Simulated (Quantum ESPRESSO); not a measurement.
# Angle-resolved view of monolayer T-MgBr2, strain -1 %, part 3 of 3

Wanted: the bands by layer, the work function or ionisation potential, and valence spectra of monolayer T-MgBr2, strain -1 %.

Quantum ESPRESSO 7.5; DFT, PBEsol, plane waves, ultrasoft GBRV pseudopotentials, scalar-relativistic.

So far, gap on the k-mesh (eV): step 2 (relaxing the atoms) 4.87.

## Step 5: Bands by layer

The bands are solved at chosen points on the fixed potential, and their plane-wave coefficients give each state's share by layer.

Input file bands.in:

```
&control
  calculation = 'bands'
  prefix = 'pes'
  outdir = './tmp'
  pseudo_dir = './pp'
  verbosity = 'high'
/
&system
  ibrav = 0
  nat = 3
  ntyp = 2
  ecutwfc = 40.0
  ecutrho = 200.0
  occupations = 'smearing'
  nbnd = 20
  smearing = 'fd'
  degauss = 0.00147
/
&electrons
  conv_thr = 1.8e-08
  mixing_beta = 0.3
  electron_maxstep = 120
  mixing_mode = 'local-TF'
  diago_full_acc = .true.
/
ATOMIC_SPECIES
Br 79.9040 br_pbesol_v1.4.uspp.F.UPF
Mg 24.3050 mg_pbesol_v1.4.uspp.F.UPF
CELL_PARAMETERS angstrom
 3.771900000 0.000000000 0.000000000
 -1.885950000 3.266559700 0.000000000
 0.000000000 0.000000000 18.129999440
ATOMIC_POSITIONS crystal
Br 0.333333330 0.666666670 0.583499530
Mg 0.000000000 0.000000000 0.500000000
Br 0.666666670 0.333333330 0.416500470
K_POINTS crystal
48
 0.33333333 0.33333333 0.00000000 1
 0.31666667 0.31666667 0.00000000 1
 0.30000000 0.30000000 0.00000000 1
 0.28333333 0.28333333 0.00000000 1
 0.26666667 0.26666667 0.00000000 1
 0.25000000 0.25000000 0.00000000 1
 ! [... 40 more points ...]
 0.36666667 0.26666667 0.00000000 1
 0.35000000 0.30000000 0.00000000 1
```

Launch:

```console
> OMP_NUM_THREADS=1 mpirun -n 4 pw.x -nk 4 -in bands.in > bands.out
```

The program printed:

```text
[banner, memory and clock lines left out]
Program PWSCF v.7.5 starts

          URL

     Atomic positions and unit cell read from directory:
     ./tmp/pes.save/

     Message from routine setup:
     using ibrav=0 with symmetry is DISCOURAGED, use correct ibrav instead

     G-vector sticks info

     bravais-lattice index     =            0
     lattice parameter (alat)  =       7.1279  a.u.
     unit-cell volume          =    1507.4578 (a.u.)^3
     number of atoms/cell      =            3
     number of atomic types    =            2
     number of electrons       =        24.00
     number of Kohn-Sham states=           20
     kinetic-energy cutoff     =      40.0000  Ry
     charge density cutoff     =     200.0000  Ry
     Exchange-correlation= SLA  PW   PSX  PSC
                           (   1   4  10   8   0   0   0)

     celldm(1)=   7.127858  celldm(2)=   0.000000  celldm(3)=   0.000000
     celldm(4)=   0.000000  celldm(5)=   0.000000  celldm(6)=   0.000000

     crystal axes: (cart. coord. in units of alat)
               a(1) = (   1.000000   0.000000   0.000000 )
               a(2) = (  -0.500000   0.866025   0.000000 )
               a(3) = (   0.000000   0.000000   4.806596 )

     reciprocal axes: (cart. coord. in units 2 pi/alat)
               b(1) = (  1.000000  0.577351 -0.000000 )
               b(2) = (  0.000000  1.154701  0.000000 )
               b(3) = (  0.000000 -0.000000  0.208047 )

     PseudoPot. # 1 for Br read from file:
     ./pp/br_pbesol_v1.4.uspp.F.UPF
     Pseudo is Ultrasoft + core correction, Zval =  7.0
     Generated by new atomic code, or converted to UPF format
     Using radial grid of  879 points,  6 beta functions with:
                l(1) =   0
                l(2) =   0
                l(3) =   1
                l(4) =   1
                l(5) =   2
                l(6) =   2
     Q(r) pseudized with  8 coefficients,  rinner =    1.200   1.200   1.200
                                                       1.200   1.200

     PseudoPot. # 2 for Mg read from file:
     ./pp/mg_pbesol_v1.4.uspp.F.UPF
     Pseudo is Ultrasoft, Zval = 10.0
     Generated by new atomic code, or converted to UPF format
     Using radial grid of  821 points,  7 beta functions with:
                l(1) =   0
                l(2) =   0
                l(3) =   0
                l(4) =   1
                l(5) =   1
                l(6) =   2
                l(7) =   2
     Q(r) pseudized with  8 coefficients,  rinner =    1.200   1.200   1.200
                                                       1.200   1.200

     atomic species   valence    mass     pseudopotential
     Br                7.00    79.90400     Br( 1.00)
     Mg               10.00    24.30500     Mg( 1.00)

     12 Sym. Ops., with inversion, found

                                    s                        frac. trans.

      isym =  1     identity

 cryst.   s( 1) = (     1          0          0      )
                  (     0          1          0      )
                  (     0          0          1      )

 cart.    s( 1) = (  1.0000000 -0.0000000  0.0000000 )
                  (  0.0000000  1.0000000  0.0000000 )
                  (  0.0000000  0.0000000  1.0000000 )

      isym =  2     180 deg rotation - cart. axis [1,0,0]

 cryst.   s( 2) = (     1          0          0      )
                  (    -1         -1          0      )
                  (     0          0         -1      )

 cart.    s( 2) = (  1.0000000 -0.0000000  0.0000000 )
                  (  0.0000000 -1.0000000  0.0000000 )
                  (  0.0000000  0.0000000 -1.0000000 )

      isym =  3     120 deg rotation - cryst. axis [0,0,1]

 cryst.   s( 3) = (     0          1          0      )
                  (    -1         -1          0      )
                  (     0          0          1      )

 cart.    s( 3) = ( -0.5000000 -0.8660258  0.0000000 )
[...]
isym =  4     120 deg rotation - cryst. axis [0,0,-1]

 cryst.   s( 4) = (    -1         -1          0      )
[...]
cart.    s( 4) = ( -0.5000000  0.8660258  0.0000000 )
[...]
isym =  5     180 deg rotation - cryst. axis [0,1,0]

 cryst.   s( 5) = (    -1         -1          0      )
[...]
cart.    s( 5) = ( -0.5000000 -0.8660258  0.0000000 )
[...]
isym =  6     180 deg rotation - cryst. axis [1,1,0]

 cryst.   s( 6) = (     0          1          0      )
[...]
cart.    s( 6) = ( -0.5000000  0.8660258  0.0000000 )
[...]
isym =  7     inversion

 cryst.   s( 7) = (    -1          0          0      )
[...]
cart.    s( 7) = ( -1.0000000  0.0000000  0.0000000 )
[...]
isym =  8     inv. 180 deg rotation - cart. axis [1,0,0]

 cryst.   s( 8) = (    -1          0          0      )
[...]
cart.    s( 8) = ( -1.0000000  0.0000000  0.0000000 )
[...]
isym =  9     inv. 120 deg rotation - cryst. axis [0,0,1]

 cryst.   s( 9) = (     0         -1          0      )
[...]
cart.    s( 9) = (  0.5000000  0.8660258  0.0000000 )
[...]
isym = 10     inv. 120 deg rotation - cryst. axis [0,0,-1]

 cryst.   s(10) = (     1          1          0      )
[...]
number of k points=    48  Fermi-Dirac smearing, width (Ry)=  0.0015
                       cart. coord. in units 2pi/alat
        k(    1) = (   0.3333333   0.5773505   0.0000000), wk =   0.0416667
        k(    2) = (   0.3166667   0.5484830   0.0000000), wk =   0.0416667
        k(    3) = (   0.3000000   0.5196155   0.0000000), wk =   0.0416667
        k(    4) = (   0.2833333   0.4907480   0.0000000), wk =   0.0416667
        k(    5) = (   0.2666667   0.4618804   0.0000000), wk =   0.0416667
        k(    6) = (   0.2500000   0.4330129   0.0000000), wk =   0.0416667
        k(    7) = (   0.2333333   0.4041454   0.0000000), wk =   0.0416667
        k(    8) = (   0.2166667   0.3752779   0.0000000), wk =   0.0416667
        k(    9) = (   0.2000000   0.3464103   0.0000000), wk =   0.0416667
        k(   10) = (   0.1833333   0.3175428   0.0000000), wk =   0.0416667
[...]
cryst. coord.
[...]
k(   44) = (   0.4166667   0.1666667   0.0000000), wk =   0.0416667
        k(   45) = (   0.4000000   0.2000000   0.0000000), wk =   0.0416667
        k(   46) = (   0.3833333   0.2333333   0.0000000), wk =   0.0416667
        k(   47) = (   0.3666667   0.2666667   0.0000000), wk =   0.0416667
        k(   48) = (   0.3500000   0.3000000   0.0000000), wk =   0.0416667

     Dense  grid:    71873 G-vectors     FFT dimensions: (  36,  36, 160)

     Smooth grid:    51599 G-vectors     FFT dimensions: (  30,  30, 144)

     Dynamical RAM for                 wfc:       1.97 MB

     Dynamical RAM for     wfc (w. buffer):       1.97 MB

     Dynamical RAM for           str. fact:       2.19 MB

     Dynamical RAM for           local pot:       0.00 MB

     Dynamical RAM for          nlocal pot:       5.40 MB

     Dynamical RAM for                qrad:       3.03 MB

     Dynamical RAM for          rho,v,vnew:       8.04 MB

     Dynamical RAM for           G-vectors:       4.51 MB

     Dynamical RAM for          h,s,v(r/c):       0.07 MB

     Dynamical RAM for          <psi|beta>:       0.02 MB

     Dynamical RAM for                 psi:       3.93 MB

     Dynamical RAM for                hpsi:       3.93 MB

     Dynamical RAM for                spsi:       3.93 MB

     Dynamical RAM for      wfcinit/wfcrot:       3.94 MB

     Dynamical RAM for           addusdens:      57.58 MB

     The potential is recalculated from file :
     ./tmp/pes.save/charge-density

     negative rho (up, down):  7.691E-05 0.000E+00
     Starting wfcs are   13 randomized atomic wfcs +    7 random wfcs

     Band Structure Calculation
     Davidson diagonalization with overlap

     Computing kpt #:     1  of    12 on this pool

     Computing kpt #:     2  of    12 on this pool

     Computing kpt #:     3  of    12 on this pool

     Computing kpt #:     4  of    12 on this pool

     Computing kpt #:     5  of    12 on this pool

     Computing kpt #:     6  of    12 on this pool

     Computing kpt #:     7  of    12 on this pool

     Computing kpt #:     8  of    12 on this pool

     Computing kpt #:     9  of    12 on this pool

     Computing kpt #:    10  of    12 on this pool

     Computing kpt #:    11  of    12 on this pool
     c_bands:  1 eigenvalues not converged

     Computing kpt #:    12  of    12 on this pool
     c_bands:  1 eigenvalues not converged

     ethr =  7.50E-11,  avg # of iterations = 95.9

     End of band structure calculation

          k = 0.3333 0.5774 0.0000 (  6477 PWs)   bands (ev):

   -77.5920 -44.5525 -44.5525 -44.5481 -16.7957 -16.7957  -6.8487  -6.3331
    -6.3331  -5.7165  -4.5716  -4.5716   2.6044   4.1850   4.1850   5.8380
     6.2568   6.2568   6.3787   6.6568

          k = 0.3167 0.5485 0.0000 (  6485 PWs)   bands (ev):

   -77.5920 -44.5527 -44.5523 -44.5481 -16.8133 -16.7825  -6.8698  -6.3482
    -6.2980  -5.6832  -4.6216  -4.5234   2.6011   4.1342   4.2263   5.7637
     6.1508   6.2486   6.3978   6.6784

          k = 0.3000 0.5196 0.0000 (  6481 PWs)   bands (ev):

   -77.5920 -44.5528 -44.5521 -44.5481 -16.8371 -16.7729  -6.9105  -6.3834
    -6.2099  -5.5972  -4.6765  -4.4737   2.5982   4.0557   4.2748   5.6332
     5.9813   6.1387   6.4017   6.6575

          k = 0.2833 0.4907 0.0000 (  6461 PWs)   bands (ev):

   -77.5920 -44.5529 -44.5519 -44.5481 -16.8675 -16.7676  -6.9444  -6.4156
    -6.0980  -5.4795  -4.7325  -4.4252   2.6031   3.9649   4.3111   5.4906
     5.8086   5.9779   6.3264   6.5738

          k = 0.2667 0.4619 0.0000 (  6455 PWs)   bands (ev):

   -77.5920 -44.5530 -44.5517 -44.5482 -16.9044 -16.7670  -6.9592  -6.4303
    -5.9796  -5.3441  -4.7838  -4.3797   2.6196   3.8739   4.3168   5.3290
     5.6463   5.8431   6.1576   6.4235

          k = 0.2500 0.4330 0.0000 (  6437 PWs)   bands (ev):

[...]
5.4960   5.7465   5.9400   6.2196

          k = 0.2333 0.4041 0.0000 (  6439 PWs)   bands (ev):

[...]
5.3497   5.6269   5.7086   6.0116

          k = 0.2167 0.3753 0.0000 (  6437 PWs)   bands (ev):

[...]
5.1880   5.4582   5.4864   5.8399

          k = 0.2000 0.3464 0.0000 (  6411 PWs)   bands (ev):

[...]
4.9909   5.2911   5.3000   5.7286

          k = 0.1833 0.3175 0.0000 (  6411 PWs)   bands (ev):

[...]
4.7605   5.1295   5.2220   5.6808

[...]
k = 0.4167 0.4330 0.0000 (  6452 PWs)   bands (ev):

[...]
5.1266   6.4732   6.5514   6.8961

          k = 0.4000 0.4619 0.0000 (  6467 PWs)   bands (ev):

[...]
5.3450   6.4844   6.5716   6.8728

          k = 0.3833 0.4907 0.0000 (  6463 PWs)   bands (ev):

[...]
-6.0114  -5.4741  -4.6705  -4.4704   2.5038   4.0413   4.1938   5.0603
     5.6103   6.4524   6.5338   6.8636

          k = 0.3667 0.5196 0.0000 (  6471 PWs)   bands (ev):

   -77.5920 -44.5529 -44.5521 -44.5481 -16.8292 -16.7766  -6.9384  -6.4124
    -6.1718  -5.5923  -4.6505  -4.4950   2.5667   4.1470   4.1779   5.3921
     5.8950   6.3749   6.4670   6.8153

          k = 0.3500 0.5485 0.0000 (  6479 PWs)   bands (ev):

   -77.5920 -44.5527 -44.5523 -44.5481 -16.8116 -16.7837  -6.8742  -6.3565
    -6.2880  -5.6822  -4.6154  -4.5290   2.5970   4.1670   4.1931   5.7083
     6.1460   6.2832   6.4093   6.7144

     XML data file, pseudopotentials, collected wavefunctions

                                        0.00s GPU  (    1253 calls)
```

Wall time 54 s (4 MPI ranks of Arm Neoverse V1, shared host); 3.6 min of CPU time.

A(k,E), total over k along the path and E. Zero: valence-band maximum.

Values in eV⁻¹, 12 rows by 16 columns, each cell a mean:
```
1.5 1.2 1.8 2.2 3.4 2.4 1.9 2.2 2.6 1.8 1.2 0.9 0.8 1.3 1.6 1.5
1.0 1.0 0.9 0.9 0.9 1.2 1.2 1.2 1.1 1.7 1.4 1.1 1.1 0.6 0.9 0.9
0.0 0.0 0.0 0.0 0.3 0.9 0.8 0.8 0.8 0.1 0.4 0.9 0.9 0.8 0.1 0.0
0.0 0.0 0.0 0.0 0.0 0.0 0.3 0.1 0.0 0.0 0.0 0.0 0.0 0.0 0.0 0.0
0.0 0.0 0.0 0.0 0.0 0.0 0.0 0.0 0.0 0.0 0.0 0.0 0.0 0.0 0.0 0.0
0.0 0.0 0.0 0.0 0.0 0.0 0.0 0.0 0.0 0.0 0.0 0.0 0.0 0.0 0.0 0.0
0.0 0.0 0.0 0.0 0.0 0.0 0.1 0.1 0.0 0.0 0.0 0.0 0.0 0.0 0.0 0.0
0.1 0.3 0.8 0.9 2.0 3.0 3.6 3.3 2.2 1.5 1.1 0.9 0.8 0.2 0.1 0.1
1.7 2.1 2.0 2.2 2.2 1.7 0.9 1.2 2.2 2.1 2.2 2.6 2.8 3.0 2.2 1.8
2.6 2.0 1.8 1.4 0.4 0.1 0.1 0.1 0.2 1.0 1.0 0.3 0.1 0.3 1.5 2.4
1.1 1.3 1.0 1.0 0.9 0.9 0.9 1.0 0.8 1.0 1.0 1.7 1.7 1.7 1.6 1.2
0.0 0.0 0.0 0.0 0.0 0.0 0.0 0.0 0.0 0.0 0.0 0.0 0.1 0.1 0.0 0.0
```
Columns: k along the path (Å⁻¹) from 0 to 2.63; rows upwards: E (eV) from -4.76 to 8.03.

A(k,E), top over k along the path and E. Zero: valence-band maximum.

Ten even steps from '_' (0.00 eV⁻¹) to '@' (1.86 eV⁻¹), each cell a mean:
```
----::----::..::::................::--..____________::------
________..--==++**====------======::....::::::..::--..______
................__::::______..::::::::::::::::::..______....
______________..::__..::::::..__..::......________..::..____
__________________....______..::__________....::..__________
______________________..::..________________________________
____________________________________________________________
____________________________________________________________
____________________________________________________________
____________________________________________________________
____________________________________________________________
____________________________________________________________
____________________________________________________________
__________________..::==++==::::..__________________________
....::::::--==##%%%%@@%%%%%%%%%%****++++++==++====--::......
--------++++--..----::..__..::----------------====::--------
..::--::..::::--::______________::::::::::::::..::====--::..
--::--::::::::..__________________..::..______________::::--
++--::::::::::::::................::::::::::::....::::::--++
....::::..____________________________....::::::::::::::....
____________________________________________________________
____________________________________________________________
```
Columns: k along the path (Å⁻¹) from 0 to 2.63; rows upwards: E (eV) from -4.76 to 8.03.

A(k,E), middle over k along the path and E. Zero: valence-band maximum.

Values in eV⁻¹, 12 rows by 16 columns, each cell a mean:
```
0.45 0.34 0.38 0.31 0.33 0.13 0.05 0.08 0.19 0.16 0.21 0.21 0.18 0.27 0.41 0.45
0.32 0.31 0.26 0.20 0.12 0.08 0.06 0.07 0.10 0.27 0.26 0.19 0.19 0.13 0.28 0.29
0.01 0.01 0.01 0.01 0.05 0.12 0.09 0.10 0.12 0.02 0.09 0.21 0.22 0.19 0.02 0.01
0.00 0.00 0.00 0.00 0.00 0.01 0.04 0.01 0.00 0.00 0.00 0.00 0.01 0.00 0.00 0.00
0.00 0.00 0.00 0.00 0.00 0.00 0.00 0.00 0.00 0.00 0.00 0.00 0.00 0.00 0.00 0.00
0.00 0.00 0.00 0.00 0.00 0.00 0.00 0.00 0.00 0.00 0.00 0.00 0.00 0.00 0.00 0.00
0.00 0.00 0.00 0.00 0.00 0.00 0.00 0.00 0.00 0.00 0.00 0.00 0.00 0.00 0.00 0.00
0.01 0.02 0.07 0.06 0.10 0.14 0.17 0.16 0.11 0.07 0.05 0.03 0.03 0.02 0.01 0.01
0.17 0.16 0.12 0.13 0.15 0.13 0.08 0.10 0.15 0.14 0.19 0.26 0.30 0.28 0.19 0.17
0.25 0.22 0.21 0.14 0.04 0.01 0.01 0.01 0.02 0.10 0.11 0.03 0.02 0.03 0.16 0.24
0.13 0.16 0.15 0.21 0.23 0.24 0.23 0.25 0.22 0.23 0.17 0.22 0.21 0.21 0.19 0.14
0.00 0.00 0.00 0.00 0.00 0.00 0.00 0.00 0.00 0.00 0.00 0.01 0.01 0.01 0.00 0.00
```
Columns: k along the path (Å⁻¹) from 0 to 2.63; rows upwards: E (eV) from -4.76 to 8.03.

Peaks of A(k,E) at the labelled points: for each region the eleven nearest the zero at most, each over 6 % of that point's highest, and the highest may be left out; weight and spread sum the levels within three half widths or 0.3 eV, so near peaks share levels. Peaks of the spectral function, the first 40 of 69 rows:

```tsv
point	weight on	E (eV)	A (1/eV)	weight near the peak	rms spread of levels (eV)
K	total	-3.04	6.474	1	0
K	total	-2.52	12.53	2	0
K	total	-1.92	6.301	1	0
K	total	-0.76	12.55	2	0
K	total	6.4	6.155	1	0
K	total	8	12.27	2	0
K	top	-3.04	1.79	0.276	0
K	top	-2.52	3.56	0.568	0
K	top	-1.92	2.219	0.354	0
K	top	-0.76	3.85	0.614	0
K	top	6.4	1.402	0.228	0
K	top	8	2.922	0.476	0
K	middle	-3.04	0.753	0.116	0
K	middle	-2.52	1.724	0.276	0
K	middle	-0.76	1.242	0.198	0
K	middle	6.4	2.065	0.336	0
K	middle	8	3.803	0.62	0
Γ	total	-3.08	6.356	1	0
Γ	total	-0.64	6.678	1	0
Γ	total	-0.32	12.99	2	0
Γ	total	0	13.04	2	0
Γ	total	4.88	6.261	1	0
Γ	total	5.98	6.408	1	0
Γ	total	7	7.918	2	0.046
Γ	total	7.08	7.922	2	0.046
Γ	total	8.04	6.405	1	0
Γ	top	-3.08	1.587	0.25	0
Γ	top	-0.64	1.94	0.288	0
Γ	top	-0.32	4.283	0.659	0
Γ	top	0	4.562	0.701	0
Γ	top	4.88	1.725	0.275	0
Γ	top	5.98	1.895	0.296	0
Γ	top	7.08	2.333	0.494	0.043
Γ	top	8.04	1.411	0.22	0
Γ	middle	-3.08	1.69	0.266	0
Γ	middle	-0.64	0.578	0.089	0
Γ	middle	-0.32	0.762	0.118	0
Γ	middle	0	0.441	0.066	0
Γ	middle	4.88	0.821	0.131	0
Γ	middle	5.98	0.508	0.079	0
```

States with weight above 0.08 nearest the zero at K of the zone, within the window kept, -3.5 to 8.1 eV (levels that the program groups as degenerate share a row):

```tsv
E (eV)	weight, total	weight, top	weight, middle
-3.04	1.00	0.28	0.12
-2.53	2.00	0.57	0.28
-1.91	1.00	0.35	0.02
-0.77	2.00	0.61	0.20
6.41	1.00	0.23	0.34
7.99	2.00	0.48	0.62
```

States with weight above 0.08 nearest the zero at Γ of the zone, within the window kept, -3.5 to 8.1 eV (levels that the program groups as degenerate share a row):

```tsv
E (eV)	weight, total	weight, top	weight, middle
-3.08	1.00	0.25	0.27
-0.65	1.00	0.29	0.09
-0.33	2.00	0.66	0.12
0.00	2.00	0.70	0.07
4.87	1.00	0.28	0.13
5.98	1.00	0.30	0.08
7.00	1.00	0.16	0.01
7.09	1.00	0.33	0.03
8.04	1.00	0.22	0.02
```

States with weight above 0.08 nearest the zero at M of the zone, within the window kept, -3.5 to 8.1 eV (levels that the program groups as degenerate share a row):

```tsv
E (eV)	weight, total	weight, top	weight, middle
-3.54	1.00	0.28	0.13
-2.98	1.00	0.30	0.11
-1.35	1.00	0.30	0.14
-1.14	1.00	0.31	0.08
-0.72	1.00	0.29	0.12
-0.48	1.00	0.36	0.02
5.45	1.00	0.22	0.24
6.68	1.00	0.27	0.16
7.11	1.00	0.26	0.23
```

## Step 6: What came out

```
ionisation potential          : 7.27 eV
electron affinity (Kohn–Sham) : 2.40 eV
```

The valence top of monolayer T-MgBr2, strain -1 % lies 7.27 eV below the vacuum and the lowest empty level 2.40 eV. The gap on the path is direct at Γ. The strain counts from the parent's lattice, not from this functional's own. The affinity uses the Kohn–Sham gap, which is too small, so the true affinity is lower and the true ionisation potential usually higher.

[Logs are printed without paths, hosts, clocks, repeated set-up lines and the standing remarks that a program may print on its own settings, such as how far it seeks lower states.]

[Hosts, paths, dates, database ids (printed as entryN), source tags and the programs' standing remarks are cut or masked in the printed files.]

[Maps of the electrostatic potential energy from the unnamed code leave out the sawtooth potential of an applied field or a dipole correction, so their vacuum need not be flat; work functions include it.]
